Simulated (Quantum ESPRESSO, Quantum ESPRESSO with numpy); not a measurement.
# CdS (Hawleyite): band edges against volume, part 3 of 3

How do the gap and the masses of CdS (Hawleyite) follow its volume? The cell was relaxed beforehand at this level; its volume lies 3.5 % under that of the starting entry.

Quantum ESPRESSO 7.5; DFT LDA, scalar-relativistic, plane waves, GBRV ultrasoft pseudopotentials.

So far, gap (eV): step 4 (band edges, V/V0 = 1) 0.901; step 10 (cell volume -4.0 %) 0.982; step 12 (cell volume +4.0 %) 0.821; step 14 (cell volume -6.0 %) 1.02; step 16 (cell volume +6.0 %) 0.782.

### Step 18. Band edges, V/V0 = 0.91

bands.in reads:

```
 &control
  verbosity = 'high'
    calculation='bands',
    prefix='x',
    outdir='./tmp',
    pseudo_dir='./pseudo',
 /
 &system
  nbnd = 17
    ibrav=0,
    nat=2,
    ntyp=2,
    ecutwfc=40.0,
    ecutrho=240.0,
    occupations='smearing',
    smearing='gaussian',
    degauss=0.001,
 /
 &electrons
  diago_full_acc = .true.
  diago_thr_init = 1.0d-9
    conv_thr=1.0d-10,
    mixing_beta=0.7,
    electron_maxstep=100,
 /
ATOMIC_SPECIES
 Cd    112.4140  Cd.upf
 S      32.0600  S.upf
CELL_PARAMETERS angstrom
     0.000000000    2.792961979    2.792961979
     2.792961979    0.000000000    2.792961979
     2.792961979    2.792961979    0.000000000
ATOMIC_POSITIONS crystal
 Cd     0.000000000   0.000000000   0.000000000
 S      0.750000000   0.750000000   0.750000000
K_POINTS crystal
 106
   0.000000000  0.000000000  0.000000000 1
   0.000000000  0.003556110  0.003556110 1
   0.003556110  0.000000000  0.003556110 1
   0.003556110  0.003556110  0.000000000 1
   0.002514549  0.002514549  0.005029098 1
  -0.002514549  0.002514549  0.000000000 1
   0.002514549  0.005029098  0.002514549 1
  -0.002514549  0.000000000  0.002514549 1
      [... 98 more points cut here ...]
```

The run is started by

```bash
OMP_NUM_THREADS=1 mpirun -n 4 pw.x -nk 4 -in bands.in > bands.out
```

Output:

```text
[banner, memory and clock lines left out]
Program PWSCF v.7.5

     Atomic positions and unit cell read from directory:
     ./tmp/x.save/

     Message from routine setup:
     using ibrav=0 with symmetry is DISCOURAGED, use correct ibrav instead

     G-vector sticks info

     bravais-lattice index     =            0
     lattice parameter (alat)  =       7.4641  a.u.
     unit-cell volume          =     294.0503 (a.u.)^3
     number of atoms/cell      =            2
     number of atomic types    =            2
     number of electrons       =        18.00
[...]
k = 0.0050 0.0000-0.0000 (  1243 PWs)   bands (ev):

    -6.1343  -1.1854  -1.1854  -1.1854  -0.4995  -0.4995   7.1781   7.1797
[...]
20.5381

          k = 0.0000 0.0050-0.0000 (  1243 PWs)   bands (ev):

[...]
20.5381

          k =-0.0000 0.0000 0.0050 (  1243 PWs)   bands (ev):

[...]
20.5381

     [... levels at further points cut ...]
          k = 0.0109-0.0109-0.0109 (  1243 PWs)   bands (ev):

    -6.1331  -1.1849  -1.1849  -1.1847  -0.4996  -0.4996   7.1470   7.1774
     7.1774   8.2903  13.3846  13.3940  13.3940  18.6787  18.6787  18.9127
    20.5184

     XML data file, pseudopotentials, collected wavefunctions
```

Run time: 9.1 s. Hardware: 4 MPI ranks of Arm Neoverse V2, shared host; peak memory 0.18 GiB; 36 s of CPU time.

Principal masses from central differences at 0.008 and 0.03 1/Å; none where several bands meet, where no mass tensor could be fitted or where the gap at the point is too small for a parabola; 0.04 and 0.08 1/Å away from Γ, extrapolated to zero step, since the plane-wave count jumps with k. Band extrema:

```csv
band,point,k1,k2,k3,valleys in the zone,degeneracy,E - E_VBM (eV),direct gap there (eV),m1 (m_e),m2 (m_e),m3 (m_e),DOS mass of one valley (m_e),conductivity mass (m_e),non-parabolicity (1/eV)
conduction,Γ,0,0,0,1,1,1.081,1.081,0.116,0.116,0.116,0.116,0.116,0.94
valence,Γ,0,0,0,1,3,0,1.081,-,-,-,-,-,-
```

The gap is 1.081 eV, +180 meV against the first member of the series.

### Step 19. Cell, V/V0 = 0.88

The cell differs from the one that the last finished run ended in (a 3.950 → 3.906 Å, b 3.950 → 3.906 Å, c 3.950 → 3.906 Å).

scf.in reads:

```
 &control
    calculation='scf',
    prefix='x',
    outdir='./tmp',
    pseudo_dir='./pseudo',
    tprnfor=.true.,
    tstress=.true.,
 /
 &system
    ibrav=0,
    nat=2,
    ntyp=2,
    ecutwfc=40.0,
    ecutrho=240.0,
    occupations='smearing',
    smearing='gaussian',
    degauss=0.001,
 /
 &electrons
    conv_thr=1.0d-10,
    mixing_beta=0.7,
    electron_maxstep=100,
 /
ATOMIC_SPECIES
 Cd    112.4140  Cd.upf
 S      32.0600  S.upf
CELL_PARAMETERS angstrom
     0.000000000    2.761926500    2.761926500
     2.761926500    0.000000000    2.761926500
     2.761926500    2.761926500    0.000000000
ATOMIC_POSITIONS crystal
 Cd     0.000000000   0.000000000   0.000000000
 S      0.750000000   0.750000000   0.750000000
K_POINTS automatic
 6 6 6 0 0 0
```

The run is started by

```bash
OMP_NUM_THREADS=1 mpirun -n 4 pw.x -nk 4 -in scf.in > scf.out
```

Output:

```text
[banner, memory and clock lines left out]
Program PWSCF v.7.5

     Message from routine setup:
     using ibrav=0 with symmetry is DISCOURAGED, use correct ibrav instead

     G-vector sticks info

     bravais-lattice index     =            0
     lattice parameter (alat)  =       7.3812  a.u.
     unit-cell volume          =     284.3564 (a.u.)^3
     number of atoms/cell      =            2
     number of atomic types    =            2
[...]
Computing stress (Cartesian axis) and pressure

     negative rho (up, down):  2.147E-02 0.000E+00
          total   stress  (Ry/bohr**3)                   (kbar)     P=      116.36
   0.00079099  -0.00000000  -0.00000000          116.36       -0.00       -0.00
  -0.00000000   0.00079099  -0.00000000           -0.00      116.36       -0.00
  -0.00000000  -0.00000000   0.00079099           -0.00       -0.00      116.36

     XML data file, charge density, pseudopotentials, collected wavefunctions
[key lines of the parts left out:]
!    total energy              =    -138.68330845 Ry
the Fermi energy is     8.2185 ev
convergence has been achieved in  11 iterations
```

The job ended after 3 s (4 MPI ranks; peak memory 0.18 GiB; 11 s of CPU time).

The pressure is 11.64 GPa.

The run ends at a pressure of 11.64 GPa.

### Step 20. Band edges, V/V0 = 0.88

bands.in reads:

```
 &control
  verbosity = 'high'
    calculation='bands',
    prefix='x',
    outdir='./tmp',
    pseudo_dir='./pseudo',
 /
 &system
  nbnd = 17
    ibrav=0,
    nat=2,
    ntyp=2,
    ecutwfc=40.0,
    ecutrho=240.0,
    occupations='smearing',
    smearing='gaussian',
    degauss=0.001,
 /
 &electrons
  diago_full_acc = .true.
  diago_thr_init = 1.0d-9
    conv_thr=1.0d-10,
    mixing_beta=0.7,
    electron_maxstep=100,
 /
ATOMIC_SPECIES
 Cd    112.4140  Cd.upf
 S      32.0600  S.upf
CELL_PARAMETERS angstrom
     0.000000000    2.761926500    2.761926500
     2.761926500    0.000000000    2.761926500
     2.761926500    2.761926500    0.000000000
ATOMIC_POSITIONS crystal
 Cd     0.000000000   0.000000000   0.000000000
 S      0.750000000   0.750000000   0.750000000
K_POINTS crystal
 106
   0.000000000  0.000000000  0.000000000 1
   0.000000000  0.003516594  0.003516594 1
   0.003516594  0.000000000  0.003516594 1
   0.003516594  0.003516594  0.000000000 1
   0.002486607  0.002486607  0.004973215 1
  -0.002486607  0.002486607  0.000000000 1
   0.002486607  0.004973215  0.002486607 1
  -0.002486607  0.000000000  0.002486607 1
      [... 98 more points cut here ...]
```

The run is started by

```bash
OMP_NUM_THREADS=1 mpirun -n 4 pw.x -nk 4 -in bands.in > bands.out
```

Output:

```text
[banner, memory and clock lines left out]
Program PWSCF v.7.5

     Atomic positions and unit cell read from directory:
     ./tmp/x.save/

     Message from routine setup:
     using ibrav=0 with symmetry is DISCOURAGED, use correct ibrav instead

     G-vector sticks info

     bravais-lattice index     =            0
     lattice parameter (alat)  =       7.3812  a.u.
     unit-cell volume          =     284.3564 (a.u.)^3
     number of atoms/cell      =            2
     number of atomic types    =            2
     number of electrons       =        18.00
[...]
k = 0.0050 0.0000-0.0000 (  1243 PWs)   bands (ev):

    -5.8821  -0.8621  -0.8620  -0.8620  -0.1181  -0.1181   7.6996   7.7011
[...]
21.1340

          k = 0.0000 0.0050-0.0000 (  1243 PWs)   bands (ev):

[...]
21.1340

          k =-0.0000 0.0000 0.0050 (  1243 PWs)   bands (ev):

[...]
21.1340

     [... levels at further points cut ...]
          k = 0.0108-0.0108-0.0108 (  1243 PWs)   bands (ev):

    -5.8808  -0.8615  -0.8615  -0.8614  -0.1182  -0.1182   7.6692   7.6987
     7.6987   8.8694  13.8666  13.8756  13.8756  19.2333  19.2333  19.6030
    21.1157

     XML data file, pseudopotentials, collected wavefunctions
```

The job ended after 11 s (4 MPI ranks; peak memory 0.18 GiB; 43 s of CPU time).

Principal masses from central differences at 0.008 and 0.03 1/Å; none where several bands meet, where no mass tensor could be fitted or where the gap at the point is too small for a parabola; 0.04 and 0.08 1/Å away from Γ, extrapolated to zero step, since the plane-wave count jumps with k. Band extrema:

```csv
band,point,k1,k2,k3,valleys in the zone,degeneracy,E - E_VBM (eV),direct gap there (eV),m1 (m_e),m2 (m_e),m3 (m_e),DOS mass of one valley (m_e),conductivity mass (m_e),non-parabolicity (1/eV)
conduction,Γ,0,0,0,1,1,1.14,1.14,0.12,0.12,0.12,0.12,0.12,0.9
valence,Γ,0,0,0,1,3,0,1.14,-,-,-,-,-,-
```

The gap is 1.140 eV, +239 meV against the first member of the series.

### Step 21. The series

This step: DFT LDA, scalar-relativistic, plane waves, GBRV ultrasoft pseudopotentials (Quantum ESPRESSO with numpy post-processing).

Volume imposed; symmetry fixes shape and sites; hole masses are thermal values and scatter by a few per cent. Series, by row:

```
V/V0  strain of the first free axis  strain of the second free axis  pressure (GPa)  volume (Å³/atom)  gap (eV)  VBM  CBM  electron conductivity mass (m_e)  hole conductivity mass (m_e)
0.88                              -                               -           11.64             21.07      1.14    Γ    Γ                              0.12                         0.683
0.91                              -                               -            7.92             21.79     1.081    Γ    Γ                             0.116                         0.733
0.94                              -                               -            4.79              22.5     1.022    Γ    Γ                             0.111                          0.76
0.96                              -                               -            2.98             22.98    0.9815    Γ    Γ                             0.107                         0.783
0.98                              -                               -            1.35             23.46    0.9413    Γ    Γ                             0.104                         0.803
   1                              -                               -           -0.09             23.94    0.9012    Γ    Γ                             0.101                         0.822
1.02                              -                               -           -1.39             24.42    0.8611    Γ    Γ                            0.0974                         0.841
1.04                              -                               -           -2.54              24.9    0.8213    Γ    Γ                             0.094                         0.862
1.06                              -                               -           -3.57             25.38    0.7818    Γ    Γ                            0.0907                         0.882
```

### Step 22. Summary of results

```
V/V0 = 0.88 : gap 1.140 eV, electron conductivity mass 0.12 mₑ, pressure 11.6 GPa
V/V0 = 0.91 : gap 1.081 eV, electron conductivity mass 0.116 mₑ, pressure 7.9 GPa
V/V0 = 0.94 : gap 1.022 eV, electron conductivity mass 0.111 mₑ, pressure 4.8 GPa
V/V0 = 0.96 : gap 0.982 eV, electron conductivity mass 0.107 mₑ, pressure 3.0 GPa
V/V0 = 0.98 : gap 0.941 eV, electron conductivity mass 0.104 mₑ, pressure 1.4 GPa
V/V0 = 1    : gap 0.901 eV, electron conductivity mass 0.101 mₑ, pressure -0.1 GPa
V/V0 = 1.02 : gap 0.861 eV, electron conductivity mass 0.0974 mₑ, pressure -1.4 GPa
V/V0 = 1.04 : gap 0.821 eV, electron conductivity mass 0.094 mₑ, pressure -2.5 GPa
V/V0 = 1.06 : gap 0.782 eV, electron conductivity mass 0.0907 mₑ, pressure -3.6 GPa
```

What this shows: A parabola through the 5 volumes nearest rest with the conduction minimum at Γ gives dE_g/dlnV = -2.00 eV at V/V0 = 1, and the pressures give a bulk modulus of 69 GPa there, so the gap moves by 29 meV/GPa. The structure type is kept, and no dislocations or phase changes relieve the strain. Masses in the series are curvatures where the edge is a single band and thermal averages where it is degenerate or crowded, so they are not all alike in kind. Semilocal functionals usually give gaps that are too small, and light masses that are too light along with them. Spin–orbit coupling is left out, which can shift and split bands of the heavier elements.

[Launcher and loader lines and one remark on files are left out of these logs.]

[Logs are printed without paths, hosts, clocks, repeated set-up lines and the standing remarks that a program may print on its own settings, such as how far it seeks lower states.]

[Hosts, paths, dates, database ids (printed as entryN), source tags and the programs' standing remarks are cut or masked in the printed files.]
